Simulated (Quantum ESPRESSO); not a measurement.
# BeS (F-43m): phonons against volume

Wanted: mode Grüneisen parameters of BeS and a free-energy fit over volumes.

Measurements to reproduce:
- heat capacity C_P per formula unit 34.2 J/mol/K and bulk modulus 105 GPa near room temperature (given in “High-Throughput Prediction of Finite-Temperature Properties using the Quasi-Harmonic Approximation”, 2016, arXiv:1603.06924)

Main program and level: Quantum ESPRESSO 7.5; DFT PBE, scalar-relativistic, plane waves, GBRV ultrasoft pseudopotentials.

The database entry behind the starting cell differs from later determinations by our own check (0.1 to 0.3 % short, probably kX units), so it need not match the best structure at ambient conditions.

### 1. Starting point

It takes space group F-43m (No. 216, cubic). Conventional cell: a = 4.850 Å, b = 4.850 Å, c = 4.850 Å, α = 90.00°, β = 90.00°, γ = 90.00°. Nearest to Be lie 4 S at 2.10 Å. S has 4 Be at 2.10 Å nearest. Farther neighbours and most contacts between anions are not listed.

### 2. Probe on a coarse mesh

A cheap single point shows whether the cell is a metal or an insulator and how far it is from rest; that sets the k-mesh and the occupations of what follows.

File probe.in:

```
 &control
    calculation='scf',
    prefix='x',
    outdir='./tmp',
    pseudo_dir='./pseudo',
    tprnfor=.true.,
    tstress=.true.,
    verbosity='high',
 /
 &system
    ibrav=0,
    nat=2,
    ntyp=2,
    ecutwfc=45.0,
    ecutrho=270.0,
    occupations='smearing',
    smearing='gaussian',
    degauss=0.01,
 /
 &electrons
    conv_thr=1.0d-07,
    mixing_beta=0.7,
    electron_maxstep=100,
 /
ATOMIC_SPECIES
 Be      9.0122  Be.upf
 S      32.0600  S.upf
CELL_PARAMETERS angstrom
     0.000000000    2.425000000    2.425000000
     2.425000000    0.000000000    2.425000000
     2.425000000    2.425000000    0.000000000
ATOMIC_POSITIONS crystal
 Be     0.000000000   0.000000000   0.000000000
 S      0.250000000   0.250000000   0.250000000
K_POINTS automatic
 6 6 6 0 0 0
```

Started as:

```sh
OMP_NUM_THREADS=1 mpirun -n 4 pw.x -nk 4 -in probe.in > probe.out
```

What it wrote:

```text
Program PWSCF v.7.5

     This program is part of the open-source Quantum ESPRESSO suite
     for quantum simulation of materials; please cite
         "P. Giannozzi et al., J. Phys.:Condens. Matter 21 395502 (2009);
         "P. Giannozzi et al., J. Phys.:Condens. Matter 29 465901 (2017);
         "P. Giannozzi et al., J. Chem. Phys. 152 154105 (2020);
     in publications or presentations arising from this work. More details at

     Message from routine setup:
     using ibrav=0 with symmetry is DISCOURAGED, use correct ibrav instead

     G-vector sticks info
     --------------------
     sticks:   dense  smooth     PW     G-vecs:    dense   smooth      PW
     Sum         769     511    163                14331     7799    1411

     Using Slab Decomposition

     bravais-lattice index     =            0
     lattice parameter (alat)  =       6.4808  a.u.
     unit-cell volume          =     192.4695 (a.u.)^3
     number of atoms/cell      =            2
     number of atomic types    =            2
     number of electrons       =        10.00
     number of Kohn-Sham states=            9
     kinetic-energy cutoff     =      45.0000  Ry
     charge density cutoff     =     270.0000  Ry
     scf convergence threshold =      1.0E-07
     mixing beta               =       0.7000
     number of iterations used =            8  plain     mixing
     Exchange-correlation=  SLA  PW   PBX  PBC
                           (   1   4   3   4   0   0   0)

     celldm(1)=   6.480755  celldm(2)=   0.000000  celldm(3)=   0.000000
     celldm(4)=   0.000000  celldm(5)=   0.000000  celldm(6)=   0.000000

     crystal axes: (cart. coord. in units of alat)
               a(1) = (   0.000000   0.707107   0.707107 )
               a(2) = (   0.707107   0.000000   0.707107 )
               a(3) = (   0.707107   0.707107   0.000000 )

     reciprocal axes: (cart. coord. in units 2 pi/alat)
               b(1) = ( -0.707107  0.707107  0.707107 )
               b(2) = (  0.707107 -0.707107  0.707107 )
               b(3) = (  0.707107  0.707107 -0.707107 )

     PseudoPot. # 1 for Be read from file:
     ./pseudo/Be.upf
     Pseudo is Ultrasoft, Zval =  4.0
     Using radial grid of  769 points,  6 beta functions with:
                l(1) =   0
                l(2) =   0
                l(3) =   0
                l(4) =   1
                l(5) =   1
                l(6) =   2
     Q(r) pseudized with 10 coefficients,  rinner =    1.000   1.000   1.000
                                                       1.000   1.000

     PseudoPot. # 2 for S  read from file:
     ./pseudo/S.upf
     Pseudo is Ultrasoft + core correction, Zval =  6.0
     Using radial grid of  907 points,  6 beta functions with:
                l(1) =   0
                l(2) =   0
                l(3) =   1
                l(4) =   1
                l(5) =   2
                l(6) =   2
     Q(r) pseudized with  8 coefficients,  rinner =    1.300   1.300   1.300
                                                       1.300   1.300

     atomic species   valence    mass     pseudopotential
     Be                4.00     9.01220     Be( 1.00)
     S                 6.00    32.06000     S ( 1.00)

     24 Sym. Ops. (no inversion) found

                                    s                        frac. trans.

      isym =  1     identity

 cryst.   s( 1) = (     1          0          0      )
                  (     0          1          0      )
                  (     0          0          1      )

 cart.    s( 1) = (  1.0000000 -0.0000000  0.0000000 )
                  ( -0.0000000  1.0000000  0.0000000 )
                  ( -0.0000000  0.0000000  1.0000000 )

      isym =  2     180 deg rotation - cart. axis [0,0,1]

 cryst.   s( 2) = (     0          1         -1      )
                  (     1          0         -1      )
                  (     0          0         -1      )

 cart.    s( 2) = ( -1.0000000  0.0000000  0.0000000 )
                  (  0.0000000 -1.0000000  0.0000000 )
                  (  0.0000000 -0.0000000  1.0000000 )

      isym =  3     180 deg rotation - cart. axis [0,1,0]

 cryst.   s( 3) = (     0         -1          1      )
                  (     0         -1          0      )
                  (     1         -1          0      )

 cart.    s( 3) = ( -1.0000000 -0.0000000 -0.0000000 )
                  (  0.0000000  1.0000000 -0.0000000 )
                  (  0.0000000  0.0000000 -1.0000000 )

      isym =  4     180 deg rotation - cart. axis [1,0,0]

 cryst.   s( 4) = (    -1          0          0      )
                  (    -1          0          1      )
                  (    -1          1          0      )

 cart.    s( 4) = (  1.0000000  0.0000000 -0.0000000 )
                  ( -0.0000000 -1.0000000 -0.0000000 )
                  ( -0.0000000 -0.0000000 -1.0000000 )

      isym =  5     120 deg rotation - cart. axis [-1,-1,-1]

 cryst.   s( 5) = (     0          0          1      )
[...]
cart.    s( 5) = (  0.0000000  1.0000000 -0.0000000 )
[...]
isym =  6     120 deg rotation - cart. axis [-1,1,1]

 cryst.   s( 6) = (     1         -1          0      )
[...]
cart.    s( 6) = ( -0.0000000 -1.0000000 -0.0000000 )
[...]
isym =  7     120 deg rotation - cart. axis [1,1,-1]

 cryst.   s( 7) = (    -1          1          0      )
[...]
cart.    s( 7) = ( -0.0000000  1.0000000  0.0000000 )
[...]
isym =  8     120 deg rotation - cart. axis [1,-1,1]

 cryst.   s( 8) = (     0          0         -1      )
[...]
cart.    s( 8) = (  0.0000000 -1.0000000  0.0000000 )
[...]
isym =  9     120 deg rotation - cart. axis [1,1,1]

 cryst.   s( 9) = (     0          1          0      )
[...]
cart.    s( 9) = ( -0.0000000  0.0000000  1.0000000 )
[...]
isym = 10     120 deg rotation - cart. axis [-1,1,-1]

 cryst.   s(10) = (    -1          0          1      )
[...]
cart.    s(10) = (  0.0000000 -0.0000000  1.0000000 )
[...]
isym = 11     120 deg rotation - cart. axis [1,-1,-1]

 cryst.   s(11) = (     1          0         -1      )
[...]
cart.    s(11) = (  0.0000000  0.0000000 -1.0000000 )
[...]
isym = 12     120 deg rotation - cart. axis [-1,-1,1]

 cryst.   s(12) = (     0         -1          0      )
[...]
cart.    s(12) = ( -0.0000000 -0.0000000 -1.0000000 )
[...]
13.3755

     occupation numbers
     1.0000   1.0000   1.0000   1.0000   1.0000   0.0000   0.0000   0.0000
     0.0000

          k = 0.2357 0.2357-0.2357 (   968 PWs)   bands (ev):

   -93.2904  -7.0943   0.9538   4.6813   4.6813  11.0260  12.1552  12.1552
    15.9093

     occupation numbers
     1.0000   1.0000   1.0000   1.0000   1.0000   0.0000   0.0000   0.0000
     0.0000

          k =-0.3536-0.3536 0.3536 (   978 PWs)   bands (ev):

   -93.2904  -6.5704  -0.2728   4.4767   4.4767  10.9861  12.0560  12.0560
    16.7266

     occupation numbers
     1.0000   1.0000   1.0000   1.0000   1.0000   0.0000   0.0000   0.0000
     0.0000

          k = 0.2357 0.0000-0.0000 (   966 PWs)   bands (ev):

   -93.2904  -7.7651   3.9769   4.5805   4.5805  10.4944  12.7385  12.7385
    12.7818

     occupation numbers
     1.0000   1.0000   1.0000   1.0000   1.0000   0.0000   0.0000   0.0000
     0.0000

          k = 0.3536 0.1179-0.1179 (   981 PWs)   bands (ev):

   -93.2904  -7.1372   1.8288   4.0288   4.0609  10.6629  12.9654  13.2697
    13.6352

     occupation numbers
     1.0000   1.0000   1.0000   1.0000   1.0000   0.0000   0.0000   0.0000
     0.0000

          k =-0.2357-0.4714 0.4714 (   992 PWs)   bands (ev):

   -93.2904  -6.4597   0.1756   3.3734   3.9681  10.9019  12.9116  13.3469
    15.3504

     occupation numbers
     1.0000   1.0000   1.0000   1.0000   1.0000   0.0000   0.0000   0.0000
     0.0000

          k =-0.1179-0.3536 0.3536 (   975 PWs)   bands (ev):

   -93.2903  -6.6402   0.5639   3.1003   4.4152  11.4210  12.8378  12.9053
    15.7448

     occupation numbers
     1.0000   1.0000   1.0000   1.0000   1.0000   0.0000   0.0000   0.0000
     0.0000

          k = 0.0000-0.2357 0.2357 (   975 PWs)   bands (ev):

[...]
occupation numbers
[...]
k = 0.4714 0.0000-0.0000 (  1002 PWs)   bands (ev):

[...]
occupation numbers
[...]
k =-0.1179-0.5893 0.5893 (   987 PWs)   bands (ev):

[...]
occupation numbers
[...]
k =-0.0000-0.4714 0.4714 (   981 PWs)   bands (ev):

[...]
occupation numbers
[...]
k =-0.7071 0.0000 0.0000 (   982 PWs)   bands (ev):

   -93.2903  -6.0288   0.4970   2.8707   2.8707   8.6217  10.4224  18.2514
    18.2514

     occupation numbers
     1.0000   1.0000   1.0000   1.0000   1.0000   0.0000   0.0000   0.0000
     0.0000

          k =-0.2357-0.4714 0.7071 (   983 PWs)   bands (ev):

   -93.2903  -6.5232   1.1295   2.5225   3.6014  11.2671  12.5203  13.3183
    15.7744

     occupation numbers
     1.0000   1.0000   1.0000   1.0000   1.0000   0.0000   0.0000   0.0000
     0.0000

          k =-0.1179-0.3536 0.5893 (   988 PWs)   bands (ev):

   -93.2903  -6.1418   0.6510   2.0716   3.1258  11.6794  12.5306  14.9471
    15.7504

     occupation numbers
     1.0000   1.0000   1.0000   1.0000   1.0000   0.0000   0.0000   0.0000
     0.0000

          k =-0.7071 0.2357 0.0000 (   978 PWs)   bands (ev):

   -93.2903  -5.9879   0.9168   2.0953   2.3212  10.6544  12.1639  15.5236
    15.9512

     occupation numbers
     1.0000   1.0000   1.0000   1.0000   1.0000   0.0000   0.0000   0.0000
     0.0000

     the Fermi energy is     7.1145 ev

!    total energy              =     -52.50168258 Ry
     estimated scf accuracy    <       0.00000003 Ry
     smearing contrib. (-TS)   =      -0.00000000 Ry
     internal energy E=F+TS    =     -52.50168258 Ry

     The total energy is F=E-TS. E is the sum of the following terms:
     one-electron contribution =     -16.69411793 Ry
     hartree contribution      =       7.98731651 Ry
     xc contribution           =     -13.58205336 Ry
     ewald contribution        =     -30.21282780 Ry

     convergence has been achieved in   6 iterations

     Forces acting on atoms (cartesian axes, Ry/au):

     atom    1 type  1   force =    -0.00000000   -0.00000000   -0.00000000
     atom    2 type  2   force =     0.00000000    0.00000000    0.00000000
     The non-local contrib.  to forces
     atom    1 type  1   force =     0.00000000    0.00000000   -0.00000000
     atom    2 type  2   force =    -0.00000000    0.00000000   -0.00000000
     The ionic contribution  to forces
     atom    1 type  1   force =     0.00000000    0.00000000    0.00000000
     atom    2 type  2   force =     0.00000000   -0.00000000    0.00000000
     The local contribution  to forces
     atom    1 type  1   force =     0.00000000   -0.00000000   -0.00000000
     atom    2 type  2   force =    -0.00000000   -0.00000000   -0.00000000
     The core correction contribution to forces
     atom    1 type  1   force =     0.00000000    0.00000000    0.00000000
     atom    2 type  2   force =    -0.00000000    0.00000000   -0.00000000
     The Hubbard contrib.    to forces
     atom    1 type  1   force =     0.00000000    0.00000000    0.00000000
     atom    2 type  2   force =     0.00000000    0.00000000    0.00000000
     The SCF correction term to forces
     atom    1 type  1   force =     0.00000000   -0.00000000   -0.00000000
     atom    2 type  2   force =     0.00000000    0.00000000   -0.00000000

     Total force =     0.000000     Total SCF correction =     0.000000

     Computing stress (Cartesian axis) and pressure

          total   stress  (Ry/bohr**3)                   (kbar)     P=       16.49
   0.00011211  -0.00000000   0.00000000           16.49       -0.00        0.00
  -0.00000000   0.00011211  -0.00000000           -0.00       16.49       -0.00
  -0.00000000  -0.00000000   0.00011211           -0.00       -0.00       16.49

     kinetic stress (kbar)   5795.54     -0.00      0.00
                               -0.00   5795.54     -0.00
                                0.00     -0.00   5795.54

     local   stress (kbar)   -193.09      0.00      0.00
                                0.00   -193.09      0.00
                                0.00      0.00   -193.09

     nonloc. stress (kbar)   2653.25     -0.00      0.00
                                0.00   2653.25      0.00
                               -0.00      0.00   2653.25

     hartree stress (kbar)   2034.91      0.00      0.00
                                0.00   2034.91      0.00
                                0.00      0.00   2034.91

     exc-cor stress (kbar)    403.44     -0.00      0.00
                               -0.00    403.44      0.00
                                0.00      0.00    403.44

     corecor stress (kbar)  -2980.31      0.00      0.00
                                0.00  -2980.31      0.00
                                0.00      0.00  -2980.31

     ewald   stress (kbar)  -7697.26     -0.00     -0.00
                               -0.00  -7697.26      0.00
                               -0.00      0.00  -7697.26

     hubbard stress (kbar)      0.00      0.00      0.00
                                0.00      0.00      0.00
                                0.00      0.00      0.00

     DFT-D   stress (kbar)      0.00      0.00      0.00
[...]
XDM     stress (kbar)      0.00      0.00      0.00
[...]
dft-nl  stress (kbar)      0.00      0.00      0.00
                                0.00      0.00      0.00
                                0.00      0.00      0.00

     TS-vdW  stress (kbar)      0.00      0.00      0.00
                                0.00      0.00      0.00
                                0.00      0.00      0.00

     MDB     stress (kbar)      0.00      0.00      0.00
                                0.00      0.00      0.00
                                0.00      0.00      0.00

     3D-RISM stress (kbar)      0.00      0.00      0.00
                                0.00      0.00      0.00
                                0.00      0.00      0.00

     Writing all to output data dir ./tmp/x.save/ :
     XML data file, charge density, pseudopotentials, collected wavefunctions

   JOB DONE.
```

The job ended after 1.9 s (4 MPI ranks of Arm Neoverse V1, shared host).

A gap read on the k-mesh alone can miss the band edges.

Numbers from this step:

```yaml
volume_per_atom: 14.26 Å³
pressure: 1.649 GPa
gap_on_the_k_mesh: 3.112 eV
```

The start is under 1.6 GPa at this level and looks like an insulator or semiconductor on this mesh.

(Continued in part 2 of 8.)

[Logs are printed without paths, hosts, clocks, repeated set-up lines and the standing remarks that a program may print on its own settings, such as how far it seeks lower states.]

[Hosts, paths, dates, database ids (printed as entryN), source tags and the programs' standing remarks are cut or masked in the printed files.]

[A step with changed settings may run another functional than the one named; its input shows which.]

[Of the runs on displaced cells, only some may be shown.]
